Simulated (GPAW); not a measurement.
## Angle-resolved view of monolayer CdCl2

Wanted: the bands by layer, the work function or ionisation potential, and valence spectra of monolayer CdCl2. Spin–orbit coupling is left out of the bands unless a step names it.

Main program and level: GPAW 26.7.0; DFT, PBEsol, PAW datasets of GPAW, plane waves, scalar-relativistic.

**1. Starting point**

Symmetry: P1, No. 1, triclinic system. The conventional cell has a = 4.112 Å, b = 4.115 Å, c = 5.167 Å, α = 89.75°, β = 89.58°, γ = 89.91°. Cd has 4 Cl at 2.49 to 2.50 Å nearest. Cl has 2 Cd at 2.49 to 2.50 Å nearest. Nearest to Cl lie 2 Cd at 2.49 to 2.50 Å. Farther neighbours and most contacts between anions are not listed.

As a file:

```cif
data_structure
_symmetry_space_group_name_H-M 'P1'
_symmetry_Int_Tables_number 1
_cell_length_a 4.1121
_cell_length_b 4.1153
_cell_length_c 5.1672
_cell_angle_alpha 89.752
_cell_angle_beta 89.582
_cell_angle_gamma 89.909
_cell_volume 87.44
loop_
_atom_site_label
_atom_site_type_symbol
_atom_site_symmetry_multiplicity
_atom_site_Wyckoff_symbol
_atom_site_fract_x
_atom_site_fract_y
_atom_site_fract_z
_atom_site_occupancy
Cd1 Cd 1 a 0.83488 0.15919 0.99285 1
Cl1 Cl 1 a 0.82064 0.66166 0.72033 1
Cl2 Cl 1 a 0.33038 0.16629 0.26624 1
```

**2. The crystal that the slab is cut from**

The crystal itself, as given and without relaxation, is the reference for what the surface changes.

run.py reads:

```python
import json
import numpy as np
from ase import Atoms
from ase.parallel import paropen
from gpaw import GPAW, PW, FermiDirac, Mixer, MixerDif, setup_paths

setup_paths.insert(0, '.')
atoms = Atoms(['Cd', 'Cl', 'Cl'],
              cell=[[4.112113, 0.0, 0.0], [0.006558, 4.115303, 0.0], [0.037731, 0.022327, 5.167054]],
              scaled_positions=[[0.834878, 0.159185, 0.992846], [0.820636, 0.661665, 0.72033], [0.330378, 0.166289, 0.266243]],
              pbc=(True, True, True))
params = dict(mode=PW(420),
              xc='PBEsol',
              kpts={'size': (6, 6, 6), 'gamma': True},
              occupations=FermiDirac(0.02),
              nbands=-4,
              maxiter=200,
              txt='gs.txt')
atoms.calc = calc = GPAW(**params)
atoms.get_potential_energy()
ef = calc.get_fermi_level()
nk, ns = len(calc.get_ibz_k_points()), calc.get_number_of_spins()
out = dict(free=atoms.get_potential_energy(force_consistent=True), ef=ef, nel=calc.get_number_of_electrons(), cell=atoms.cell[:], frac=atoms.get_scaled_positions(wrap=False),
           eig=[[calc.get_eigenvalues(k, s) for k in range(nk)] for s in range(ns)], forces=atoms.get_forces(apply_constraint=False))
with paropen('out.json', 'w') as f:
    json.dump(out, f, default=lambda a: a.tolist())
```

The run is started by

```
$ gpaw-setup -f PBEsol Cd > setup.log
$ gpaw-setup -f PBEsol Cl > setup.log
$ OMP_NUM_THREADS=1 mpirun -n 4 gpaw python run.py > run.log
```

Numbers of over 12 decimals in the logs are rounded to 6 here.

The log of the run:

```text
__  _  _
 | _ |_)|_||  |
 |__||  | ||/\| - 26.7.0

units:  Angstrom and eV
cores:  4
OpenMP: True

Versions:

Paths:

Git-hashes:

OMP_NUM_THREADS: 1

Environment variables:
  GPAW_CPUPY:          False
  GPAW_DEBUG:          False
  GPAW_MPI_BACKEND:    cgpaw
  GPAW_MPI_OPTIONS:    None
  GPAW_NO_C_EXTENSION: False
  GPAW_NO_GPU_MPI:     False
  GPAW_TRACE:          False
  GPAW_USE_GPUS:       False

Input parameters:
  mode=PW(ecut=420.0),
  kpts=MonkhorstPack(size=(6, 6, 6), gamma=True),
  maxiter=200,
  nbands=-4,
  occupations=Occupations(name='fermi-dirac', width=0.02, fixmagmom=False),
  xc=XC(name='PBEsol')

Diagonalizing LCAO Hamiltonian
Converting LCAO to pw mode

            Cd
              Cl

       Cl

Atoms  # Å, Bohr magnetons
|   | symbol |        x |        y |        z |    initial magnetic moments |
|---|--------|----------|----------|----------|-----------------------------|
| 0 |     Cd | 3.471618 | 0.677262 | 5.130089 | ( 0.0000,  0.0000,  0.0000) |
| 1 |     Cl | 3.406066 | 2.739035 | 3.721984 | ( 0.0000,  0.0000,  0.0000) |
| 2 |     Cl | 1.369688 | 0.690274 | 1.375692 | ( 0.0000,  0.0000,  0.0000) |

Unit cell  # Å
| periodic |        x |        y |        z |  lengths |    angles |
|----------|----------|----------|----------|----------|-----------|
|      yes | 4.112113 | 0.000000 | 0.000000 | 4.112113 | 89.751765 |
|      yes | 0.006558 | 4.115303 | 0.000000 | 4.115308 | 89.581625 |
|      yes | 0.037731 | 0.022327 | 5.167054 | 5.167240 | 89.908696 |

Number of symmetries: 1
Symmetry operations  # r_c * U_cc + t_c -> r_c
|   | kind |            matrix            |
|---|------|------------------------------|
| 0 |  E   |  1, 0, 0,  0, 1, 0,  0, 0, 1 |

BZ-sampling:
  Number of BZ points: 216
  Number of IBZ points: 112

  Monkhorst-Pack size: [6, 6, 6]
  Monkhorst-Pack shift: [0.083333, 0.083333, 0.083333]

K-points  # in reciprocal-cell coordinates
|     |                                coordinates |     weight |
|-----|--------------------------------------------|------------|
|   0 | (  0.00000000,   0.00000000,   0.00000000) | 0.00462963 |
|   1 | (  0.00000000,   0.00000000,   0.16666667) | 0.00925926 |
|   2 | (  0.00000000,   0.00000000,   0.33333333) | 0.00925926 |
|   3 | (  0.00000000,   0.00000000,   0.50000000) | 0.00462963 |
|   4 | (  0.00000000,   0.16666667,  -0.33333333) | 0.00925926 |
|   5 | (  0.00000000,   0.16666667,  -0.16666667) | 0.00925926 |
|   6 | (  0.00000000,   0.16666667,   0.00000000) | 0.00925926 |
|   7 | (  0.00000000,   0.16666667,   0.16666667) | 0.00925926 |
|   8 | (  0.00000000,   0.16666667,   0.33333333) | 0.00925926 |
|   9 | (  0.00000000,   0.16666667,   0.50000000) | 0.00925926 |
| ... |                                            |            |
| 111 | (  0.50000000,   0.50000000,   0.50000000) | 0.00462963 |

Plane wave coefficients: 1729
Cutoff: 420.0 eV

Spin-components: 1 (collinear spins)
Bands:           17
Projectors:      16
Spin-degeneracy: 2
Datatype:        complex128

  Storage: CPU
  Wave functions: 51_453_696 bytes (12_863_424 per core)
  Projectors: 69_613_824 bytes (17_403_456 per core)

Parallelization:
  kpt:    4
  domain: 1
  band:   1

Density:
  Valence electrons: 26.0
  Components: 1
  Grid points: [20 20 25]
  Charge: 0.0  # |e|

Potential:
  Grid points: [20 20 25]

species:
  Cd:
    name:    Cadmium
    Z:       48.0
    valence: 12
    core:    36
    charge:  0.0  # [|e|]
    compensation charges:
      type: gauss
      rc: 0.38  # [Å]
      lmax: 2
    cutoffs:
      filter: 2.12  # [Å]
      core: 2.62  # [Å]
    projectors
    | kind |    occ | energy [eV] | rcut [Å] |
    |------|--------|-------------|----------|
    |   5s |  2.000 |      -5.696 |    1.191 |
    |   5p |  0.000 |      -1.145 |    1.228 |
    |   4d | 10.000 |     -11.735 |    1.164 |
    |    s |        |      21.516 |    1.191 |
    |    p |        |      26.066 |    1.228 |
    |    d |        |      15.476 |    1.164 |

    Using partial waves for Cd as LCAO basis

  Cl:
    name:    Chlorine
    Z:       17.0
    valence: 7
    core:    10
    charge:  0.0  # [|e|]
    compensation charges:
      type: gauss
      rc: 0.25  # [Å]
      lmax: 2
    cutoffs:
      filter: 1.40  # [Å]
      core: 1.49  # [Å]
    projectors
    | kind |    occ | energy [eV] | rcut [Å] |
    |------|--------|-------------|----------|
    |   3s |  2.000 |     -20.615 |    0.794 |
    |   3p |  5.000 |      -8.561 |    0.794 |
    |    s |        |       6.597 |    0.794 |
    |    p |        |      18.651 |    0.794 |
    |    d |        |       0.000 |    0.794 |

    Using partial waves for Cl as LCAO basis

Reference energy: -177174.518728  # eV

eigensolver:
  PPCG
  Converge bands: occupied
  niter=2

density mixing:
  MSR1-Mixer
  Pratt-step length: 0.05
  Maximum mixing coefficient: 0.75
  Old densities: 10
  SVD Regularization: 0.005
  Good broyden scale: 1.0
  Trust region scale: 1.0
  Backstep threshold: 4.0
  History deletion threshold: 6.0
  Fourier metric: weight=20.0, sigma=0.015

occupation numbers:
  Fermi-Dirac:
    width: 0.0200  # eV

poisson solver:
  ecut: 3360.0  # eV

xc functional:
  name: PBEsol with 2 nearest neighbor stencil

Initialization done in: 1.537 s

convergence criteria:
- Maximum [total energy] change in last 3 cyles: 0.0005 eV / valence electron
- Maximum integral of absolute [dens]ity change: 0.0001 electrons / valence electron
- Maximum integral of absolute [eigenst]ate change: 4e-08 eV^2 / valence electron
maximum number of iterations: 200

SCF iterations
|iter     |     time |      energy | eigst |  dens |
|---------|----------|-------------|-------|-------|
|iter:   1|       0s |   -8.904579 | -0.60 |       |
|iter:   2|       1s |   -8.763187 | -1.86 | -1.19 |
|iter:   3|       2s |   -8.213317 | -1.18 | -1.23 |
|iter:   4|       3s |   -8.201635 | -2.72 | -1.76 |
|iter:   5|       4s |   -8.201449c| -4.11 | -2.27 |
|iter:   6|       5s |   -8.201461c| -4.88 | -2.88 |
|iter:   7|       6s |   -8.201462c| -6.14 | -3.42 |
|iter:   8|       6s |   -8.201462c| -7.45c| -4.18c|

Converged in 8 steps
SCF loop duration: 6.983 s (0.873 s/step)
Energy contributions relative to reference atoms: (reference = -177174.518728)

Energy contributions:
  Kinetic:          19.510225
  Coulomb:         -18.251305
  Zero:              0.106079
  External:          0.000000
  Xc:               -9.566462
  Entropy:          -0.000000
  Spinorbit:         0.000000
  ----------------------------
  Free energy:      -8.201462
  Extrapolated:     -8.201462

dipole moment: (7.138412, -7.769144, 16.161883)  # |e|*Ang

Fermi level: 1.378
Eigenvalues  # (at kpt = [0.000, 0.000, 0.000])
| band index |      eig [eV] | occ [0-2] |
|------------|---------------|-----------|
|          0 |       -13.372 |     2.000 |
|        ... |               |           |
|          5 |        -6.171 |     2.000 |
|          6 |        -6.050 |     2.000 |
|          7 |        -2.329 |     2.000 |
|          8 |        -1.370 |     2.000 |
|          9 |        -1.362 |     2.000 |
|         10 |        -0.032 |     2.000 |
|         11 |         0.045 |     2.000 |
|         12 |         0.048 |     2.000 |
|         13 |         2.881 |     0.000 |
|         14 |         5.954 |     0.000 |
|         15 |         8.091 |     0.000 |
|         16 |         9.511 |     0.000 |

Gap: 2.833 eV
Transition (v -> c):
  (s=0, k=0, n=12, [0.00, 0.00, 0.00]) -> (s=0, k=0, n=13, [0.00, 0.00, 0.00])
No difference between direct/indirect transitions

Forces  # eV/Ang
|        x |        y |        z |
|----------|----------|----------|
| -0.01400 |  0.00644 |  0.00492 |  # Cd   0
|  0.02237 |  0.00502 |  0.16754 |  # Cl   1
| -0.00851 | -0.01145 | -0.17206 |  # Cl   2

Force computation time: 0.087  # s
```

The job ended after 10 s (4 MPI ranks of Intel Xeon Platinum 8375C at 2.90GHz (Ice Lake), shared host).

This step gave:

```yaml
free_energy: -8.201 eV
fermi_energy: 1.378 eV
gap_on_the_k_mesh: 2.833 eV
```

At this level the gap is 2.83 eV on the k-mesh of the self-consistent run, which can miss the band edges.

(Continued in part 2 of 3.)

[Logs are printed without paths, hosts, clocks, repeated set-up lines and the standing remarks that a program may print on its own settings, such as how far it seeks lower states.]

[Hosts, paths, dates, database ids (printed as entryN), source tags and the programs' standing remarks are cut or masked in the printed files.]

[Maps of the electrostatic potential energy from the unnamed code leave out the sawtooth potential of an applied field or a dipole correction, so their vacuum need not be flat; work functions include it.]
